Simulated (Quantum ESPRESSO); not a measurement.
## KF (Carobbiite): functionals and potentials for phonons

Wanted: the same phonon run on KF (Carobbiite) at several levels.

Calculated with Quantum ESPRESSO 7.5; DFT LDA, scalar-relativistic, plane waves, PseudoDojo norm-conserving pseudopotentials.

## 1. Starting point

It takes space group Fm-3m (No. 225, cubic). The conventional cell has a = 5.344 Å, b = 5.344 Å, c = 5.344 Å, α = 90.00°, β = 90.00°, γ = 90.00°. Nearest to K lie 6 F at 2.67 Å. F has 6 K at 2.67 Å nearest. Farther neighbours and most contacts between anions are not listed.

## 2. A probe with smearing

Before anything dear is run, a loose run with smearing shows whether this is a metal and how far the cell is from rest.

probe.in

```
&control
   calculation = 'scf'
   prefix = 'x'
   outdir = './tmp'
   pseudo_dir = './pseudo'
   tprnfor = .true.
   tstress = .true.
   verbosity = 'high'
/
&system
   ibrav = 0
   nat = 2
   ntyp = 2
   ecutwfc = 84.0
   occupations = 'smearing'
   smearing = 'gaussian'
   degauss = 0.01
/
&electrons
   conv_thr = 1.0d-07
   mixing_beta = 0.7
   electron_maxstep = 100
/
ATOMIC_SPECIES
 K      39.0983  K.upf
 F      18.9984  F.upf
CELL_PARAMETERS angstrom
     0.000000000    2.671850000    2.671850000
     2.671850000    0.000000000    2.671850000
     2.671850000    2.671850000    0.000000000
ATOMIC_POSITIONS crystal
 K      0.000000000   0.000000000   0.000000000
 F      0.500000000   0.500000000   0.500000000
K_POINTS automatic
 6 6 6 0 0 0
```

Command:

```
$ OMP_NUM_THREADS=1 mpirun -n 4 pw.x -nk 4 -in probe.in > probe.out
```

Log:

```text
[banners, grids, parts of the stress and lines that vanish by symmetry left out]
Program PWSCF v.7.5
     Message from routine setup:
     using ibrav=0 with symmetry is DISCOURAGED, use correct ibrav instead
[...]
kinetic-energy cutoff     =      84.0000  Ry
     charge density cutoff     =     336.0000  Ry
     scf convergence threshold =      1.0E-07
[...]
Exchange-correlation= SLA  PW   NOGX NOGC
                           (   1   4   0   0   0   0   0)
[...]
48 Sym. Ops., with inversion, found
[...]
(     0          1          0      )
                  (     0          0          1      )
[...]
( -0.0000000  1.0000000  0.0000000 )
                  ( -0.0000000  0.0000000  1.0000000 )
[...]
(     1          0         -1      )
                  (     0          0         -1      )
[...]
(  0.0000000 -1.0000000 -0.0000000 )
[...]
(    -1          1          0      )
                  (     0          1         -1      )
[...]
( -1.0000000  0.0000000 -0.0000000 )
                  ( -0.0000000  1.0000000 -0.0000000 )
[...]
number of k points=    16  Gaussian smearing, width (Ry)=  0.0100
[...]
End of self-consistent calculation
[...]
the Fermi energy is     5.4869 ev
!    total energy              =    -109.22948923 Ry
[...]
convergence has been achieved in   7 iterations
[...]
atom    1 type  1   force =     0.00000000   -0.00000000    0.00000000
     atom    2 type  2   force =     0.00000000    0.00000000    0.00000000
[...]
Total force =     0.000000     Total SCF correction =     0.000000
[...]
total   stress  (Ry/bohr**3)                   (kbar)     P=      -35.86
[...]
XML data file, charge density, pseudopotentials, collected wavefunctions

   JOB DONE.
```

Elapsed: 9 s, on 4 MPI ranks of Intel Xeon at 2.50GHz (Skylake/Cascade Lake), shared host; 34 s of CPU time.

Numbers from this step:

```
volume per atom   : 19.07 Å³
pressure          : -3.586 GPa
gap on the k-mesh : 5.820 eV
```

A gap of 5.8 eV opens on this mesh, so the crystal is taken as an insulator; the start stands at -3.6 GPa.

## 3. Relaxing the cell and atoms

The relaxation runs at a cutoff a fifth above that of the response, since stress converges more slowly with the basis than frequencies do. Forces and stress are brought to rest with tight thresholds.

relax.in

```
&control
   calculation = 'vc-relax'
   prefix = 'x'
   outdir = './tmp'
   pseudo_dir = './pseudo'
   tprnfor = .true.
   tstress = .true.
   forc_conv_thr = 2.0d-05
   etot_conv_thr = 1.0d-07
   nstep = 40
/
&system
   ibrav = 0
   nat = 2
   ntyp = 2
   ecutwfc = 101
   occupations = 'fixed'
   nbnd = 10
/
&electrons
   conv_thr = 1.0d-11
   mixing_beta = 0.7
   electron_maxstep = 100
/
&ions
/
&cell
   press_conv_thr = 0.2
/
ATOMIC_SPECIES
 K      39.0983  K.upf
 F      18.9984  F.upf
CELL_PARAMETERS angstrom
     0.000000000    2.671850000    2.671850000
     2.671850000    0.000000000    2.671850000
     2.671850000    2.671850000    0.000000000
ATOMIC_POSITIONS crystal
 K      0.000000000   0.000000000   0.000000000
 F      0.500000000   0.500000000   0.500000000
K_POINTS automatic
 6 6 6 0 0 0
```

Command:

```
$ OMP_NUM_THREADS=1 mpirun -n 4 pw.x -nk 4 -in relax.in > relax.out
```

Log:

```text
[banners, grids, parts of the stress and lines that vanish by symmetry left out]
[banner, memory and clock lines left out]
Program PWSCF v.7.5

[...]
kinetic-energy cutoff     =     101.0000  Ry
     charge density cutoff     =     404.0000  Ry
     scf convergence threshold =      1.0E-11
[...]
energy convergence thresh.=      1.0E-07
     force convergence thresh. =      2.0E-05
     press convergence thresh. =      2.0E-01
     Exchange-correlation= SLA  PW   NOGX NOGC
                           (   1   4   0   0   0   0   0)
[...]
48 Sym. Ops., with inversion, found
[...]
number of k points=    16
[...]
End of self-consistent calculation
[...]
highest occupied, lowest unoccupied level (ev):     1.0872    6.9077
!    total energy              =    -109.22951605 Ry
[...]
convergence has been achieved in  11 iterations
[...]
atom    1 type  1   force =     0.00000000   -0.00000000   -0.00000000
     atom    2 type  2   force =    -0.00000000    0.00000000   -0.00000000
     Total force =     0.000000     Total SCF correction =     0.000000
[...]
total   stress  (Ry/bohr**3)                   (kbar)     P=      -35.72
[...]
number of bfgs steps    =   0
[...]
CELL_PARAMETERS (angstrom)
[...]
ATOMIC_POSITIONS (crystal)
K               -0.0000000000       -0.0000000000        0.0000000000
F                0.5000000000        0.5000000000        0.5000000000
[...]
New effective cutoffs (rho, wfc):  408.74  102.20
[...]
End of self-consistent calculation
[...]
highest occupied, lowest unoccupied level (ev):     1.2162    7.1303
!    total energy              =    -109.23057368 Ry
[...]
convergence has been achieved in   7 iterations
[...]
atom    1 type  1   force =     0.00000000   -0.00000000    0.00000000
     atom    2 type  2   force =    -0.00000000   -0.00000000    0.00000000
     Total force =     0.000000     Total SCF correction =     0.000000
[...]
total   stress  (Ry/bohr**3)                   (kbar)     P=      -30.95
[...]
number of bfgs steps    =   1
[...]
WARNING: bfgs curvature condition failed, Theta= 0.935
[...]
CELL_PARAMETERS (angstrom)
[...]
ATOMIC_POSITIONS (crystal)
K               -0.0000000000       -0.0000000000        0.0000000000
F                0.5000000000        0.5000000000        0.5000000000
[...]
New effective cutoffs (rho, wfc):  416.34  104.10
[...]
End of self-consistent calculation
[...]
highest occupied, lowest unoccupied level (ev):     1.4174    7.4773
!    total energy              =    -109.23183522 Ry
[...]
convergence has been achieved in   8 iterations
[...]
atom    1 type  1   force =    -0.00000000   -0.00000000    0.00000000
     atom    2 type  2   force =    -0.00000000    0.00000000    0.00000000
     Total force =     0.000000     Total SCF correction =     0.000000
[...]
total   stress  (Ry/bohr**3)                   (kbar)     P=      -22.72
[...]
number of bfgs steps    =   2
[...]
CELL_PARAMETERS (angstrom)
[...]
ATOMIC_POSITIONS (crystal)
[...]
New effective cutoffs (rho, wfc):  428.13  107.04
[...]
End of self-consistent calculation
[...]
Total force =     0.000000     Total SCF correction =     0.000000
[...]
total   stress  (Ry/bohr**3)                   (kbar)     P=       -7.64
[...]
number of bfgs steps    =   3
[...]
CELL_PARAMETERS (angstrom)
[...]
ATOMIC_POSITIONS (crystal)
[...]
New effective cutoffs (rho, wfc):  434.04  108.52
[...]
End of self-consistent calculation
[...]
highest occupied, lowest unoccupied level (ev):     1.9018    8.3114
!    total energy              =    -109.23300926 Ry
[...]
convergence has been achieved in   9 iterations
[...]
atom    1 type  1   force =     0.00000000    0.00000000   -0.00000000
     atom    2 type  2   force =     0.00000000   -0.00000000   -0.00000000
     Total force =     0.000000     Total SCF correction =     0.000000
[...]
total   stress  (Ry/bohr**3)                   (kbar)     P=        1.05
[...]
number of bfgs steps    =   4
[...]
CELL_PARAMETERS (angstrom)
[...]
ATOMIC_POSITIONS (crystal)
[...]
New effective cutoffs (rho, wfc):  433.33  108.34
[...]
End of self-consistent calculation
[...]
highest occupied, lowest unoccupied level (ev):     1.8820    8.2773
!    total energy              =    -109.23301120 Ry
[...]
convergence has been achieved in   8 iterations
[...]
atom    1 type  1   force =    -0.00000000    0.00000000    0.00000000
     atom    2 type  2   force =     0.00000000    0.00000000    0.00000000
     Total force =     0.000000     Total SCF correction =     0.000000
[...]
total   stress  (Ry/bohr**3)                   (kbar)     P=       -0.04
[...]
number of bfgs steps    =   5
[...]
small trust_radius: resetting bfgs history
[...]
CELL_PARAMETERS (angstrom)
[...]
ATOMIC_POSITIONS (crystal)
[...]
New effective cutoffs (rho, wfc):  433.34  108.35
[...]
End of self-consistent calculation
[...]
highest occupied, lowest unoccupied level (ev):     1.8821    8.2776
!    total energy              =    -109.23301120 Ry
[...]
convergence has been achieved in   3 iterations
[...]
atom    1 type  1   force =    -0.00000000   -0.00000000    0.00000000
     atom    2 type  2   force =     0.00000000   -0.00000000    0.00000000
     Total force =     0.000000     Total SCF correction =     0.000000
[...]
total   stress  (Ry/bohr**3)                   (kbar)     P=       -0.03
[...]
bfgs converged in   7 scf cycles and   6 bfgs steps
[...]
End of BFGS Geometry Optimization
     Final enthalpy           =    -109.2330112035 Ry
     File ./tmp/x.bfgs deleted, as requested
[...]
CELL_PARAMETERS (angstrom)
[...]
ATOMIC_POSITIONS (crystal)
K                0.0000000000        0.0000000000       -0.0000000000
F                0.5000000000        0.5000000000        0.5000000000
[...]
Final scf calculation at the relaxed structure.
[...]
kinetic-energy cutoff     =     101.0000  Ry
     charge density cutoff     =     404.0000  Ry
     scf convergence threshold =      1.0E-13
[...]
press convergence thresh. =      2.0E-01
     Exchange-correlation= SLA  PW   NOGX NOGC
                           (   1   4   0   0   0   0   0)
[...]
48 Sym. Ops., with inversion, found
[...]
number of k points=    16
[...]
End of self-consistent calculation
[...]
highest occupied, lowest unoccupied level (ev):     1.8821    8.2776
!    total energy              =    -109.23300590 Ry
[...]
convergence has been achieved in  13 iterations
[...]
atom    1 type  1   force =     0.00000000   -0.00000000    0.00000000
     atom    2 type  2   force =     0.00000000   -0.00000000   -0.00000000
     Total force =     0.000000     Total SCF correction =     0.000000
[...]
total   stress  (Ry/bohr**3)                   (kbar)     P=       -0.08
[...]
XML data file, charge density, pseudopotentials, collected wavefunctions
```

Wall time 71 s (4 MPI ranks).

The steps of the relaxation:

```tsv
step	energy less that of the first step (eV)	largest force (eV/Å)	pressure (GPa)	volume (Å³)
1	0.0000	0.0000	-3.57	38.15
2	-0.0144	0.0000	-3.09	37.46
3	-0.0316	0.0000	-2.27	36.44
4	-0.0460	0.0000	-0.76	34.94
5	-0.0475	0.0000	0.11	34.23
6	-0.0476	0.0000	0.00	34.31
7	-0.0476	0.0000	0.00	34.31
8	-0.0475	0.0000	-0.01	34.31
```

```tsv
conventional cell, symmetrised	before	after	change
a (Å)	5.344	5.158	-3.5 %
b (Å)	5.344	5.158	-3.5 %
c (Å)	5.344	5.158	-3.5 %
volume (Å³/atom)	19.07	17.16	-10.0 %
```

Final coordinates:

```
K F
1.0
     0.00000    2.57917    2.57917
     2.57917    0.00000    2.57917
     2.57917    2.57917    0.00000
K F
1 1
Direct
  0.00000 0.00000 0.00000
  0.50000 0.50000 0.50000
```

The last row of the table of steps is pw.x's closing run on a basis chosen anew for the final cell, so its energy can jump.

Read from the output:

```
volume per atom   : 17.16 Å³
pressure          : -0.008 GPa
gap on the k-mesh : 6.395 eV
```

The volume changes by -10.0 % from the cell with which this run began.

## 4. Self-consistent run for the response

The response is built on this ground state, so it is converged far tighter than an energy would need. With a gap, occupations are fixed, which also allows the response to an electric field.

scf.in

```
&control
   calculation = 'scf'
   prefix = 'x'
   outdir = './tmp'
   pseudo_dir = './pseudo'
   tprnfor = .true.
   tstress = .true.
/
&system
   ibrav = 0
   nat = 2
   ntyp = 2
   ecutwfc = 84.0
   occupations = 'fixed'
   nbnd = 10
/
&electrons
   conv_thr = 1.0d-12
   mixing_beta = 0.7
   electron_maxstep = 100
/
ATOMIC_SPECIES
 K      39.0983  K.upf
 F      18.9984  F.upf
CELL_PARAMETERS angstrom
     0.000000000    2.579171344    2.579171344
     2.579171344    0.000000000    2.579171344
     2.579171344    2.579171344    0.000000000
ATOMIC_POSITIONS crystal
 K      0.000000000   0.000000000   0.000000000
 F      0.500000000   0.500000000   0.500000000
K_POINTS automatic
 6 6 6 0 0 0
```

Command:

```
$ OMP_NUM_THREADS=1 mpirun -n 4 pw.x -nk 4 -in scf.in > scf.out
```

Log:

```text
[banners, grids, parts of the stress and lines that vanish by symmetry left out]
[banner, memory and clock lines left out]
Program PWSCF v.7.5

[...]
kinetic-energy cutoff     =      84.0000  Ry
     charge density cutoff     =     336.0000  Ry
     scf convergence threshold =      1.0E-12
[...]
Exchange-correlation= SLA  PW   NOGX NOGC
                           (   1   4   0   0   0   0   0)
[...]
48 Sym. Ops., with inversion, found
[...]
number of k points=    16
[...]
End of self-consistent calculation
[...]
highest occupied, lowest unoccupied level (ev):     1.8821    8.2776
!    total energy              =    -109.23297921 Ry
[...]
convergence has been achieved in  11 iterations
[...]
atom    1 type  1   force =     0.00000000    0.00000000    0.00000000
     atom    2 type  2   force =     0.00000000    0.00000000    0.00000000
     Total force =     0.000000     Total SCF correction =     0.000000
[...]
total   stress  (Ry/bohr**3)                   (kbar)     P=       -0.11
[...]
XML data file, charge density, pseudopotentials, collected wavefunctions
```

The job ended after 9.4 s (4 MPI ranks; 36 s of CPU time).

Numbers from this step:

* pressure: -0.01100 GPa

The cell stands at -0.011 GPa, close enough for phonons.

[end of part 1 of 4]

[Host names and launcher messages were left out of these logs when they were recorded.]

[Logs are printed without paths, hosts, clocks, repeated set-up lines and the standing remarks that a program may print on its own settings, such as how far it seeks lower states.]

[Hosts, paths, dates, database ids (printed as entryN), source tags and the programs' standing remarks are cut or masked in the printed files.]
